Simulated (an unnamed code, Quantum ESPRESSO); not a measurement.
## Mode couplings of Al (Fm-3m) in a second program

Aim: mode couplings and λ of Al (Fm-3m) by double-delta sums in Quantum ESPRESSO.

Method: DFT PBE, scalar-relativistic, plane waves, PAW; PAW set soft_1, in the first sound run; inputs show where later runs differ, in the unnamed code and Quantum ESPRESSO 7.5.

Most raw output is cut from this account.

## (1) Set-up

The structure is cubic, space group Fm-3m (No. 225). Conventional cell: a = 4.050 Å, b = 4.050 Å, c = 4.050 Å, α = 90.00°, β = 90.00°, γ = 90.00°. Al has 12 Al at 2.86 Å nearest.

Structure file:

```cif
data_structure
_symmetry_space_group_name_H-M 'P 1'
_symmetry_Int_Tables_number 1
_cell_length_a 2.8635
_cell_length_b 2.8635
_cell_length_c 2.8635
_cell_angle_alpha 60.000
_cell_angle_beta 60.000
_cell_angle_gamma 60.000
_cell_volume 16.60
loop_
_atom_site_label
_atom_site_type_symbol
_atom_site_fract_x
_atom_site_fract_y
_atom_site_fract_z
_atom_site_occupancy
Al1 Al 0.00000 0.00000 0.00000 1
```

## (2) Relaxation

Lattice constant and positions set the bands and the force constants, so the cell is relaxed first.

The input, input.yaml:

```yaml
crystal:
  lattice:
    - [0.0, 2.024805, 2.024805]
    - [2.024805, 0.0, 2.024805]
    - [2.024805, 2.024805, 0.0]
  atoms:
    - { symbol: Al, position: [0.0, 0.0, 0.0] }
kpoints:
  mp_grid: { grid: [12, 12, 12] }
hamiltonian:
  xc: pbe
  pseudopotentials: { kind: paw, paw: { folder: soft_1 } }
scf:
  occupations: { method: gaussian, width: 0.1 }
output:
  forces: true
  stress: true
  eigenvalues: true
relax:
  adjacent_minimum: "off"
  f_tol: 0.005
  max_steps: 80
  cell: { stress_tol: 0.05 }
```

On the command line:

```
dft run input.yaml --threads 4 --pin off --max-ram 12288MiB --backend cpu --events-out ev --progress --plain --runs-dir out
```

Run time: 0.85 s. Hardware: 4 threads of Intel Xeon Platinum 8375C at 2.90GHz (Ice Lake), shared host; peak memory 0.32 GiB.

Relaxation path:

| step | energy less that of the first step (eV) | largest force component (eV/Å) | pressure (GPa) | volume (Å³) |
| --- | --- | --- | --- | --- |
| 1 | 0.0000 | 0.0000 | -0.34 | 16.60 |
| 2 | -0.0001 | 0.0000 | 0.06 | 16.52 |
| 3 | -0.0001 | 0.0000 | 0.00 | 16.53 |
| 4 | -0.0001 | 0.0000 | 0.00 | 16.53 |

The log counts 1 steps on a newly chosen plane-wave basis, not all of them marked here; energy and pressure can jump at such steps.

| conventional cell, symmetrised | before | after | change |
| --- | --- | --- | --- |
| a (Å) | 4.050 | 4.044 | -0.1 % |
| b (Å) | 4.050 | 4.044 | -0.1 % |
| c (Å) | 4.050 | 4.044 | -0.1 % |
| volume (Å³/atom) | 16.60 | 16.53 | -0.4 % |

Final coordinates:

```xyz
1
Lattice="0.0000 2.0219 2.0219 2.0219 0.0000 2.0219 2.0219 2.0219 0.0000" Properties=species:S:1:pos:R:3 pbc="T T T"
Al    0.0000    0.0000    0.0000
```

This step gave:

```
pressure          : -0.001876 GPa
volume per atom   : 16.53 Å³/atom
metallic on mesh  : yes
gap on the k-mesh : 0 eV
```

The largest force is now zero by symmetry and the largest stress component 0.0019 GPa.

## (3) Ground state with pw.x

ph.x needs a tightly converged ground state on the same k mesh; the cell is that of the step before.

This step: DFT PBE, scalar-relativistic, plane waves, GBRV ultrasoft pseudopotentials (Quantum ESPRESSO 7.5).

The input, pw.in:

```
&CONTROL
  calculation = 'scf'
  prefix      = 'x'
  outdir      = './tmp'
  pseudo_dir  = './pseudo'
  tprnfor     = .true.
  tstress     = .true.
/
&SYSTEM
  ibrav       = 0
  nat         = 1
  ntyp        = 1
  ecutwfc     = 45.0
  ecutrho     = 360.0
  occupations = 'smearing'
  smearing    = 'fd'
  degauss     = 0.00734986
  nbnd        = 8
/
&ELECTRONS
  conv_thr    = 1.0d-11
  mixing_beta = 0.5
/
ATOMIC_SPECIES
 Al     26.9815  Al.upf
CELL_PARAMETERS angstrom
     0.000000000    2.021896280    2.021896280
     2.021896280    0.000000000    2.021896280
     2.021896280    2.021896280    0.000000000
ATOMIC_POSITIONS crystal
 Al     0.000000000   0.000000000   0.000000000
K_POINTS automatic
 12 12 12 0 0 0
```

On the command line:

```
OMP_NUM_THREADS=1 mpirun -n 4 pw.x -nk 4 -in pw.in > pw.x.log
```

This step gave:

| Quantity | Value |
| --- | --- |
| pressure | -0.038 GPa |

With these potentials, mesh and smearing the cell is at -0.038 GPa.

## (4) Second program, linear response: Fermi–Dirac smearing of 0.1 eV

ph.x gives each mode's frequency and linewidth; λ of a mode follows from Gaussian double-delta sums over the k mesh, here at four widths.

The input, ph.in:

```
phonons and couplings
&INPUTPH
  prefix          = 'x'
  outdir          = './tmp'
  tr2_ph          = 1.0d-15
  fildyn          = 'x.dyn'
  fildvscf        = 'dvscf'
  ldisp           = .true.
  nq1             = 3
  nq2             = 3
  nq3             = 3
  electron_phonon = 'simple'
  el_ph_ngauss    = 0
  el_ph_sigma     = 0.00734986
  el_ph_nsigma    = 4
  alpha_mix(1)    = 0.5
  amass(1)        = 26.9815
/
```

On the command line:

```
OMP_NUM_THREADS=1 mpirun -n 4 ph.x -nk 4 -in ph.in > ph.x.log
```

Numbers from this step:

```yaml
highest_frequency_solved_or_plainly_interpolated: 276.7 cm⁻¹
omega_log_against_width: 28.19, 26.89, 26.7, 26.88 meV, at widths 0.1 to 0.4 eV
```

As ph.x prints them, no sum rule imposed; at the zone centre the sum is no linewidth. Double-delta sums:

| q1 | q2 | q3 | star | mode | omega (meV) | lambda_q, sigma 0.1 eV | lambda_q, sigma 0.2 eV | lambda_q, sigma 0.3 eV | lambda_q, sigma 0.4 eV | half width at sigma 0.2 (meV) |
| --- | --- | --- | --- | --- | --- | --- | --- | --- | --- | --- |
| 0 | 0 | 0 | 1 | 1 | -0.2641 | 0 | 0 | 0 | 0 | 0 |
| 0 | 0 | 0 | 1 | 2 | -0.2641 | 0 | 0 | 0 | 0 | 0 |
| 0 | 0 | 0 | 1 | 3 | -0.2641 | 0 | 0 | 0 | 0 | 0 |
| 0 | 0 | 0.3333 | 8 | 1 | 15.96 | 0.002 | 0.0334 | 0.0438 | 0.0407 | 0.005294 |
| 0 | 0 | 0.3333 | 8 | 2 | 15.96 | 0.002 | 0.0334 | 0.0438 | 0.0407 | 0.005294 |
| 0 | 0 | 0.3333 | 8 | 3 | 33.84 | 0.0073 | 0.0726 | 0.1167 | 0.1442 | 0.05165 |
| 0 | 0.3333 | 0.3333 | 6 | 1 | 19.41 | 0.1176 | 0.2467 | 0.2757 | 0.2484 | 0.05778 |
| 0 | 0.3333 | 0.3333 | 6 | 2 | 19.41 | 0.1176 | 0.2467 | 0.2757 | 0.2484 | 0.05778 |
| 0 | 0.3333 | 0.3333 | 6 | 3 | 32.39 | 0.6024 | 0.6725 | 0.5249 | 0.4199 | 0.4386 |
| 0 | 0.3333 | -0.3333 | 12 | 1 | 22.03 | 0.1108 | 0.1078 | 0.0785 | 0.0657 | 0.03251 |
| 0 | 0.3333 | -0.3333 | 12 | 2 | 33.88 | 0.0395 | 0.0813 | 0.1129 | 0.1179 | 0.05802 |
| 0 | 0.3333 | -0.3333 | 12 | 3 | 34.31 | 0.1163 | 0.1336 | 0.1482 | 0.1376 | 0.09777 |

Mean over the q mesh without its centre; few wavevectors enter, so none of the widths can be taken as converged. Table of coupling constant λ, lambda by Gaussian width:

| Gaussian width (eV) | coupling constant λ, lambda |
| --- | --- |
| 0.100 | 0.320 |
| 0.200 | 0.461 |
| 0.300 | 0.468 |
| 0.400 | 0.429 |

λ runs from 0.320 at 0.1 eV to 0.429 at 0.4 eV.

## (5) Deformation potentials: PseudoDojo files, cutoff 544.228 eV, Fermi–Dirac smearing of 0.1 eV

The exported deformation potentials allow the same Gaussian double-delta sums that other programs print.

This step: DFT PBE, scalar-relativistic, plane waves, PseudoDojo norm-conserving pseudopotentials (unnamed code).

The input, input.yaml:

```yaml
crystal:
  lattice:
    - [0.0, 2.0218962797, 2.0218962797]
    - [2.0218962797, 0.0, 2.0218962797]
    - [2.0218962797, 2.0218962797, 0.0]
  atoms:
    - { symbol: Al, position: [0.0, 0.0, 0.0] }
kpoints:
  mp_grid: { grid: [10, 10, 10] }
hamiltonian:
  xc: pbe
  pseudopotentials: { kind: nc, accuracy: standard }
scf:
  occupations: { method: fermi_dirac, width: 0.1 }
  n_extra_bands: 10
output:
  eigenvalues: true
basis:
  ecutwfc: 544.228
phonons:
  method: dfpt
  qmesh: [2, 2, 2]
  temperatures: { t_max: 1000, t_step: 50 }
  qpath:
    path:
      - [[0.0, 0.0, 0.0], [0.5, 0.0, 0.5], [0.625, 0.25, 0.625]]
      - [[0.375, 0.375, 0.75], [0.0, 0.0, 0.0], [0.5, 0.5, 0.5], [0.5, 0.25, 0.75], [0.5, 0.0, 0.5]]
    npoints: 10
  electron_phonon_deformation_potentials: { window_half_width: 2.5 }
```

On the command line:

```
dft run input.yaml --threads 4 --pin off --max-ram 12288MiB --backend cpu --events-out ev --progress --plain --runs-dir out
```

The job ended after 1.8 s (4 threads; peak memory 0.6 GiB).

This step gave:

```
zero point energy                                                              : 0.03553 eV/cell
share of imaginary modes in the plain interpolation between solved wavevectors : 0
highest frequency, solved or plainly interpolated                              : 316.4 cm⁻¹
Debye temperature (second moment)                                              : 373 K
```

Allen's double-delta sum on the run's k mesh, delta = exp(-(x/sigma)^2)/(sigma sqrt(pi)); at the zone centre the sum is no linewidth. Double-delta sums:

| q1 | q2 | q3 | star | mode | omega (meV) | lambda_q, sigma 0.05 eV | lambda_q, sigma 0.1 eV | lambda_q, sigma 0.2 eV | lambda_q, sigma 0.3 eV | lambda_q, sigma 0.4 eV | half width at sigma 0.2 (meV) | <D²> at sigma 0.2 ((eV/Å)²) | nesting at sigma 0.2 (1/eV²) |
| --- | --- | --- | --- | --- | --- | --- | --- | --- | --- | --- | --- | --- | --- |
| 0 | 0 | -0.5 | 4 | 1 | 16.28 | 0.03461 | 0.3826 | 0.3353 | 0.2369 | 0.2039 | 0.09849 | 1.416 | 0.1429 |
| 0 | 0 | -0.5 | 4 | 2 | 16.28 | 0.03461 | 0.3826 | 0.3353 | 0.2369 | 0.2039 | 0.09849 | 1.416 | 0.1429 |
| 0 | 0 | -0.5 | 4 | 3 | 39.23 | 0.01351 | 0.1493 | 0.1429 | 0.1546 | 0.171 | 0.2438 | 3.506 | 0.1429 |
| 0 | -0.5 | -0.5 | 3 | 1 | 21.83 | 6.146 | 2.213 | 1.044 | 0.7503 | 0.5943 | 0.5511 | 3.738 | 0.3029 |
| 0 | -0.5 | -0.5 | 3 | 2 | 21.83 | 6.146 | 2.213 | 1.044 | 0.7503 | 0.5943 | 0.5511 | 3.738 | 0.3029 |
| 0 | -0.5 | -0.5 | 3 | 3 | 35.48 | 0.02123 | 0.7775 | 0.801 | 0.5288 | 0.3746 | 1.117 | 7.578 | 0.3029 |

Mean over the q mesh without its centre; few wavevectors enter, so none of the widths can be taken as converged. Coupling constant λ, lambda against Gaussian width:

| Gaussian width (eV) | coupling constant λ, lambda |
| --- | --- |
| 0.050 | 5.32 |
| 0.100 | 2.75 |
| 0.200 | 1.70 |
| 0.300 | 1.23 |
| 0.400 | 1.00 |

Among the solved wavevectors the lowest mode, translations apart, is 131 cm⁻¹, so these are real on this k mesh.

## (6) Second program, ground state

This step: DFT PBE, scalar-relativistic, plane waves, PseudoDojo 0.4.1 norm-conserving pseudopotentials (Quantum ESPRESSO 7.5).

pw.in, as its differences from that of step 3:

```diff
@@ -12,4 +12,4 @@
   ntyp        = 1
-  ecutwfc     = 45.0
-  ecutrho     = 360.0
+  ecutwfc     = 40.0
+  ecutrho     = 160.0
   occupations = 'smearing'
@@ -32,2 +32,2 @@
 K_POINTS automatic
- 12 12 12 0 0 0
+ 10 10 10 0 0 0
```

On the command line:

```
OMP_NUM_THREADS=1 mpirun -n 4 pw.x -nk 4 -in pw.in > pw.x.log
```

Numbers from this step:

```
pressure : -0.3720 GPa
```

With these potentials, mesh and smearing the cell is at -0.37 GPa.

## (7) Phonons and couplings with ph.x: Fermi–Dirac smearing of 0.1 eV

ph.in, as its differences from that of step 4:

```diff
@@ -8,5 +8,5 @@
   ldisp           = .true.
-  nq1             = 3
-  nq2             = 3
-  nq3             = 3
+  nq1             = 2
+  nq2             = 2
+  nq3             = 2
   electron_phonon = 'simple'
```

On the command line:

```
OMP_NUM_THREADS=1 mpirun -n 4 ph.x -nk 4 -in ph.in > ph.x.log
```

This step gave:

| Item | Value |
| --- | --- |
| omega log against width | 22.5, 23.18, 23.34, 23.34 meV, at widths 0.1 to 0.4 eV |

As ph.x prints them, no sum rule imposed; at the zone centre the sum is no linewidth. Double-delta sums:

| q1 | q2 | q3 | star | mode | omega (meV) | lambda_q, sigma 0.1 eV | lambda_q, sigma 0.2 eV | lambda_q, sigma 0.3 eV | lambda_q, sigma 0.4 eV | half width at sigma 0.2 (meV) |
| --- | --- | --- | --- | --- | --- | --- | --- | --- | --- | --- |
| 0 | 0 | 0 | 1 | 1 | -0.04005 | 0 | 0 | 0 | 0 | 8.27e-5 |
| 0 | 0 | 0 | 1 | 2 | -0.04005 | 0 | 0 | 0 | 0 | 8.27e-5 |
| 0 | 0 | 0 | 1 | 3 | -0.04005 | 0 | 0 | 0 | 0 | 8.27e-5 |
| 0 | 0 | -0.5 | 4 | 1 | 16.28 | 0.3826 | 0.3353 | 0.2369 | 0.2039 | 0.09847 |
| 0 | 0 | -0.5 | 4 | 2 | 16.28 | 0.3826 | 0.3353 | 0.2369 | 0.2039 | 0.09847 |
| 0 | 0 | -0.5 | 4 | 3 | 39.23 | 0.1493 | 0.1429 | 0.1546 | 0.1709 | 0.2438 |
| 0 | -0.5 | -0.5 | 3 | 1 | 21.83 | 2.213 | 1.044 | 0.7504 | 0.5944 | 0.5511 |
| 0 | -0.5 | -0.5 | 3 | 2 | 21.83 | 2.213 | 1.044 | 0.7504 | 0.5944 | 0.5511 |
| 0 | -0.5 | -0.5 | 3 | 3 | 35.48 | 0.7775 | 0.8009 | 0.5288 | 0.3746 | 1.117 |

Mean over the q mesh without its centre; few wavevectors enter, so none of the widths can be taken as converged. Table of coupling constant λ, lambda by Gaussian width:

| Gaussian width (eV) | coupling constant λ, lambda |
| --- | --- |
| 0.100 | 2.75 |
| 0.200 | 1.70 |
| 0.300 | 1.23 |
| 0.400 | 1.00 |

λ runs from 2.75 at 0.1 eV to 1.00 at 0.4 eV.

## (8) What came out

* phonon run of the rows without a label of their own: PBE, q 2×2×2, k 10×10×10
* coupling λ by Gaussian sums at 0.2 eV, Quantum ESPRESSO, GBRV, cutoff 612 eV, q 3×3×3, k 12×12×12: 0.461
* coupling λ by Gaussian sums at 0.2 eV, the unnamed code, PseudoDojo, cutoff 544 eV, q 2×2×2, k 10×10×10: 1.70
* coupling λ by Gaussian sums at 0.2 eV, Quantum ESPRESSO, PseudoDojo, cutoff 544 eV, q 2×2×2, k 10×10×10: 1.70

What this shows: Under gradient-corrected functionals ph.x can misplace modes where the density is low; no frozen-phonon run checks these frequencies. With the same potentials, cutoff and meshes the two programs' mean λ differ by under 0.1 % over the four widths. In the last run that gave them, λ from the Gaussian sums still varies by a factor of 2.8 between widths of 0.1 and 0.4 eV; these sums hold few wavevectors and leave out the zone centre.

[Logs are printed without paths, hosts, clocks, repeated set-up lines and the standing remarks that a program may print on its own settings, such as how far it seeks lower states.]

[Hosts, paths, dates, database ids (printed as entryN), source tags and the programs' standing remarks are cut or masked in the printed files.]
